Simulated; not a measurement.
# The interstitial O_i (void) in SiC (F-43m) at charge −1, part 2 of 2

Wanted: the geometry of O_i (void) at charge −1 in SiC (F-43m), and the states that it brings. We take a cell of 54 host atoms with 1 O put in.

Plane-wave PAW DFT, r2SCAN; relaxation and single points of a defect supercell at fixed charge in a uniform background.

So far: Set-up; Relaxation, r2SCAN.

**3. Single point**

Level of this step: plane-wave PAW DFT, r2SCAN; single point of a charged defect supercell on the structure relaxed with r2SCAN; PAW set soft_1.

This run also reports how far each state near the gap is spread, and the spin density at the nuclei.

Input file qm1_M1.point/input.yaml:

```yaml
crystal:
  checkpoint: "../qm1_M1.relax.run"
  host: checkpoint
total_charge: -1
basis:
  ecutwfc: 500
  xc_grid: 2
hamiltonian:
  xc: r2scan
  pseudopotentials: { kind: paw, paw: { folder: soft_1 } }
kpoints:
  mp_grid: { grid: [2, 2, 2], shift: [0.5, 0.5, 0.5] }
magnetization:
  spin_polarized: true
  initial_magnetization: 1
  spin_locking: { lock_magnetization: hard }
scf:
  occupations: { method: fixed }
  max_iter: 60
output:
  forces: true
  eigenvalues: true
  charged_corrections:
    epsilon: 7.06
    static_epsilon: 10.43
    defect_position: [0.25, 0.25, 0.916667]
  eigenstates: { localisation: true }
  populations: true
  efg: {}
checkpoint:
  read: "../qm1_M1.relax.run"
  write: "../qm1_M1.point.run"
  compress: false
  write_wavefunctions: false
  write_every: 100000
```

Command:

```
> dft run input.yaml --threads 4 --pin off --max-ram 7536MiB --backend cpu --events-out ev --progress --plain --runs-dir out
```

Numbers of over 12 decimals in the logs are rounded to 6 here.

The log of the run:

```text
[...]
crystal.checkpoint: the structure is that of <dir>, a `relax` run, at its step 8: its result, under r2scan at a charge of -1 e; 55 atoms read, 0 with a starting moment; crystal.structure_sha256 for this input is
[...]
Crystal: 55 atoms, lattice volume = 558.142 Å³
Basis set: ecut = 500 eV, 14163 PW (Γ), exchange–correlation on 144×144×144 points (8 copies of the dense FFT grid, shifted against one another)
Bands: 167, of which v1, the nominal top of the filled ones, is band 112 counted from 1 (111 counted from 0)
Symmetry: 1 space group operations
[...]
k-points: 4 of 8 (time reversal used)
[...]
Stability of the state it starts from, as read at its close in the collinear treatment: not read, because the mixer in use, unlike msr1, does not test its closes by its own steps (another_mixer); its run was given moments
Starting moments: Σ|m| = 1 μB on 55 of 55 sites; this step starts from the density that it was given
[...]
SCF iter   1: F=—  HF=-24618.029012 eV  |F-HF|=—  |Δ(HF+E_count)|=         —  Δρ=1.19e-6 (↑1.19e-6 ↓1.18e-6)  dr2=2.41e-8  dr2_τ=1.16e-10  dr2_m=2.45e-11  M=1.000 μB ∫|m|=1.145 μB  β_m=1.20  ethr=3.41e-11  ⟨swp⟩=3.2  Hψ=3144  notcnv=0
[...]
SCF iter   2: F=-24618.029012 eV  HF=-24618.029012 eV  |F-HF|=4.08e-9  |Δ(HF+E_count)|=   3.42e-9  Δρ=8.95e-7 (↑8.95e-7 ↓8.93e-7)  dr2=1.36e-8  dr2_τ=6.34e-11  dr2_m=7.26e-12  M=1.000 μB ∫|m|=1.145 μB  ethr=1.08e-11  ⟨swp⟩=2.0  Hψ=2260  notcnv=0
SCF 1 converged in 2 iterations: F = -24618.029012 eV  dr2 = 1.36e-8
[...]
this state was not tested for a lower state beside it, because the mixer in use, unlike msr1, does not test its closes by its own steps (another_mixer; see scf.mixing.algorithm and scf.lower_state_search)
SCF converged after 2 iterations
Magnetization: 1.0000 μB (112.0000 up, 111.0000 down)
Absolute magnetization: 1.1463 μB (∫|ρ↑−ρ↓|, with the PAW one-centre terms)
[...]
Per-site moments (μB) at R_I (Å): [(0.000966268, 0.753320), (0.00820907, 0.753314), (0.000915084, 0.753314), [... 52 left out ...]
Free energy (F): -24618.029012 eV
[...]
Internal energy: -24618.029012 eV  (E = F + TS)
E sigma→0 (E₀):  -24618.029012 eV
Fermi energy:    9.571549 (↑ 9.528961, ↓ 9.571549) eV
[...]
--- Forces (eV/Å), atoms counted from 1 ---
  atom   1  Si    -0.00054833     0.00143554    -0.00008730
  atom   2  C      0.00039950    -0.00127646    -0.00160492
  [... 4 atoms left out ...]
  atom   7  Si     0.00549160    -0.00346798    -0.00660067
  atom   8  C      0.00295755     0.00043965     0.00231519
  [... 3 atoms left out ...]
  atom  12  C     -0.00209410     0.00157321     0.00291734
  [... 6 atoms left out ...]
  atom  19  Si     0.00238042     0.00176695     0.00637747
  atom  20  C     -0.00366327     0.00027603    -0.00451269
  [... 4 atoms left out ...]
  atom  25  Si     0.00101376    -0.00314663     0.00399883
  [... 3 atoms left out ...]
  atom  29  Si    -0.01307708    -0.01353461     0.00988712
  atom  30  C      0.00182902     0.00222317    -0.00174149
  [... 24 atoms left out ...]
  atom  55  O      0.00137471     0.01279604    -0.01015403
  max |Σ_I F_I| component: 2.54e-3 eV/Å
--- PAW observables at the nuclei: V_zz in 10²¹ V/m², potentials from the cell's mean, atoms counted from 1 ---
  [... 2 lines on atoms farther from the defect left out ...]
  atom   2  C  V_zz =    -1.121338   η = 0.6010   by run symmetry: allowed
            electrostatic potential = -419.263546 V   contact ρ = 865.785112 e/Å³   contact ρ_s (e/Å³): all electrons -0.003931, valence +0.007048
  [... 8 lines on atoms farther from the defect left out ...]
  atom   7  Si V_zz =    -1.150570   η = 0.3061   by run symmetry: allowed
[...]
atom   8  C  V_zz =    -1.150075   η = 0.6045   by run symmetry: allowed
[...]
atom  12  C  V_zz =    +0.804818   η = 0.5457   by run symmetry: allowed
[...]
atom  19  Si V_zz =    -1.237322   η = 0.4000   by run symmetry: allowed
[...]
atom  20  C  V_zz =    +1.003871   η = 0.5996   by run symmetry: allowed
[...]
atom  25  Si V_zz =    -1.258541   η = 0.5565   by run symmetry: allowed
[...]
atom  29  Si V_zz =    -1.157778   η = 0.2813   by run symmetry: allowed
[...]
atom  30  C  V_zz =    -1.151311   η = 0.6051   by run symmetry: allowed
[...]
atom  55  O  V_zz =    +7.315397   η = 0.0561   by run symmetry: allowed
[...]
--- Charged-cell corrections in eV (Makov–Payne, q = -1.000 e, ε = 7.060 of the electrons, 10.430 with the ions) ---
[...]
E_corr1          = +0.357746  (monopole, q²α_M/2εL)
  F Makov-Payne    = n/a  (the rows are of the electrons' constant alone; dft place-levels tells what screens the charge)
[...]
--- Band table (eV; the first three rows and the last of 8) ---
[...]
[... further k-points left out ...]
--- Löwdin populations: 55 sites ---
  site symbol       q [e]    m [muB]
     0     Si      2.9450     0.0012
     1      C      4.9940     0.0139
  [... 4 atoms left out ...]
     6     Si      2.8997    -0.0046
     7      C      4.9943     0.0150
  [... 3 atoms left out ...]
    11      C      4.9208     0.2056
  [... 6 atoms left out ...]
    18     Si      2.8994    -0.0066
    19      C      4.9094     0.2362
  [... 4 atoms left out ...]
    24     Si      2.8982    -0.0034
  [... 3 atoms left out ...]
    28     Si      2.8995    -0.0045
    29      C      4.9944     0.0151
  [... 24 atoms left out ...]
    54      O      6.6550     0.2537
  spilling = 0.010567 (of n_electrons = 223.000000)
```

It took 56 s on 4 threads of Arm Neoverse V1, shared host; peak memory 2.8 GiB; 3.7 min of CPU time.

States next to the filling edge at the first k-point, on the run's own zero (eigenstates.tsv). The participation number counts the atoms that a state is spread over, of 55; bands count from 0.

```tsv
spin	band	energy (eV)	occupation	participation	largest share on	share
down	105	8.871	1.00	38.1	C6	0.06
down	106	8.890	1.00	40.4	C6	0.04
down	107	9.109	1.00	22.1	O55	0.12
down	108	9.268	1.00	19.6	C44	0.11
down	109	9.354	1.00	27.1	C32	0.10
down	110	9.572	1.00	30.3	C30	0.07
down	111	9.915	0.00	11.9	C20	0.18
down	112	12.486	0.00	50.6	Si9	0.03
down	113	12.502	0.00	50.4	Si5	0.03
down	114	12.526	0.00	45.2	Si5	0.04
down	115	13.161	0.00	48.4	Si39	0.03
up	106	8.845	1.00	38.0	C6	0.06
up	107	8.984	1.00	28.6	O55	0.09
up	108	9.159	1.00	19.8	C32	0.13
up	109	9.208	1.00	20.4	C28	0.11
up	110	9.504	1.00	35.2	C20	0.07
up	111	9.529	1.00	32.4	C8	0.07
up	112	12.454	0.00	50.6	Si5	0.03
up	113	12.496	0.00	50.4	Si5	0.03
up	114	12.517	0.00	45.3	Si5	0.04
up	115	13.141	0.00	48.9	Si39	0.03
up	116	13.166	0.00	48.0	Si15	0.03
```

Under r2SCAN at the first k-point of a 2×2×2 shifted mesh, the highest filled state is spin down, spread over 30 of 55 atoms, and the lowest empty one, 0.34 eV above it, is spin down, spread over 12 of 55 atoms.

Löwdin populations of the atoms near the centre, and their excess over far atoms of the same element, which can also hold differences between inequivalent host sites (the log counts sites from 0):

```tsv
atom	distance from the centre (Å)	electrons	excess
O55	0.01	6.655	-
Si7	1.82	2.900	-0.061
Si25	1.83	2.898	-0.063
Si29	1.83	2.899	-0.061
Si19	1.84	2.899	-0.061
C12	2.24	4.921	-0.062
C20	2.25	4.909	-0.074
C8	2.31	4.994	0.011
```

The largest moments in the atoms' spheres: O55 0.23, C20 0.15, C12 0.13, C34 0.01, C50 0.01, C54 0.01 μB.

Contact couplings A = (2/3) μ0 ge μB gN μN ρs / (2S h), for each element's most abundant magnetic isotope:

```tsv
atom	isotope	distance from the centre (Å)	contact spin density (e/Å³)	A (MHz)
C20	13C	2.25	0.346	57.7
C12	13C	2.24	0.304	50.7
O55	17O	0.01	0.324	-29.1
Si19	29Si	1.84	-0.0669	8.8
Si17	29Si	3.61	-0.0663	8.7
Si37	29Si	3.61	-0.0660	8.7
Si21	29Si	3.61	-0.0660	8.7
Si25	29Si	1.83	-0.0634	8.4
C32	13C	3.77	0.0401	6.7
Si29	29Si	1.83	-0.0506	6.7
```

From the caveats of place-levels on the r2SCAN run of this state at a 2×2×2 shifted mesh, each cut to its opening words:

- charge −1 (1 μB): it parts from the run at its places by a charge that spreads by about 1.7 Å along one vector (1.3 Å or more is wide), by the spins about the atoms, where the [...]
- charge −1 (1 μB): its alignment with the host at atomic sites is doubtful: the mean over the far sites moves by +0.1072 eV from their farther parts to their nearer, more than [...]
- charge −1 (1 μB): flagged: stability check not made

**4. Results**

| Property | Result |
| --- | --- |
| charge | −1 |
| total moment | 1.00 μB, locked in the input |
| energy gained in the first finished relaxation of this state as set up | 3.26 eV, from the start as set up |
| largest displacement from the places given at the start | 0.14 Å |
| neighbours of O55 | Si 1.82, Si 1.83, Si 1.83, Si 1.83, C 2.24, C 2.26, C 2.32 Å |
| highest filled state at the first k-point | spin down, spread over 30 of 55 atoms |
| lowest empty state at the first k-point | 0.34 eV above it, spin down, spread over 12 of 55 atoms |
| largest moment in an atom's sphere | 0.23 μB on O55 |

At charge −1 the cell relaxes by 3.26 eV from its start (a figure that depends in part on that start) in its first finished relaxation; after the last one (r2SCAN) atoms stand up to 0.14 Å from the places given at the start; at the first k-point the highest filled state is spread over 30 of 55 atoms and the lowest empty one lies 0.34 eV above it. place-levels (r2SCAN) holds charge −1 at 1 μB, and puts (0/−1) at 0.24 eV and (−1/−2) at 0.75 eV above the valence top, with a gap of 1.71 eV. The energy fell by 3.260 eV from the randomly displaced start; against the sites as typed, C30 ends farthest off, by 0.14 Å, once the mean shift is taken out. Against a neutral run at the same places, place-levels reads the difference in charge as wide (1.73 Å where it is widest against the cell, wide from 1.31 Å); the carrier so read can be that of either run. Limits: r2SCAN makes the gap too small and tends to spread out bound carriers.

[Logs are printed without paths, hosts, clocks, repeated set-up lines and the standing remarks that a program may print on its own settings, such as how far it seeks lower states.]

[Hosts, paths, dates, database ids (printed as entryN), source tags and the programs' standing remarks are cut or masked in the printed files.]

[A defect's name tells the site on which it was built; relaxed atoms can leave that site.]

[For some hosts the program warned that the k-mesh of the response run may be too coarse for force constants and the static dielectric constant; such warnings are not shown here.]
